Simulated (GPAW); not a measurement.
```cif
data_alas
_symmetry_space_group_name_H-M 'F-43m'
_symmetry_Int_Tables_number 216
_cell_length_a 5.6608
_cell_length_b 5.6608
_cell_length_c 5.6608
_cell_angle_alpha 90.000
_cell_angle_beta 90.000
_cell_angle_gamma 90.000
_cell_volume 181.40
loop_
_atom_site_label
_atom_site_type_symbol
_atom_site_symmetry_multiplicity
_atom_site_Wyckoff_symbol
_atom_site_fract_x
_atom_site_fract_y
_atom_site_fract_z
_atom_site_occupancy
Al1 Al 4 a 0.00000 0.00000 0.00000 1
As1 As 4 d 0.25000 0.25000 0.75000 1
_calc_subject 'A GW chain in GPAW: AlAs (F-43m)'
_calc_method 'DFT, PBE, plane waves, PAW (and 1 further level or step)'
_calc_program 'GPAW 26.7.0'
_calc_settings_of_one_run 'cutoff 450 eV, GPAW PAW setups 1.2.1 data release, 6×6×6 k-mesh, nbands 248'
_calc_cost '3 runs, 4 min in all on 4 MPI ranks of Intel Xeon Platinum 8488C (Sapphire Rapids), shared host (the runs of this entry)'
_calc_notes 'The cell and positions come from the Crystallography Open Database and are kept as given unless a step says otherwise. Limits: no spin-orbit coupling. Bands and cutoff are finite, so the gap is not at the basis limit. The miss can reach some tenths of an eV and take either sign; the mesh is an error of its own.'
_calc_pbe_gap '1.43 eV, indirect'
_calc_g0w0_gap_on_the_mesh '2.04 eV'
_calc_gw_settings '6×6×6 mesh, 238 bands, screening to 175 eV, Godby-Needs plasmon pole'
_calc_known_limits 'not at the basis limit; no spin-orbit coupling'
```

[Paths, hosts, dates, memory and timing lines, banners, echoed tables and standing remarks are left out of the program output.]

[Logs are printed without paths, hosts, clocks, repeated set-up lines and the standing remarks that a program may print on its own settings, such as how far it seeks lower states.]

[Runs of the session that timed out or met a known fault of the program may be left out.]

[Hosts, paths, dates, database ids (printed as entryN), source tags and the programs' standing remarks are cut or masked in the printed files.]
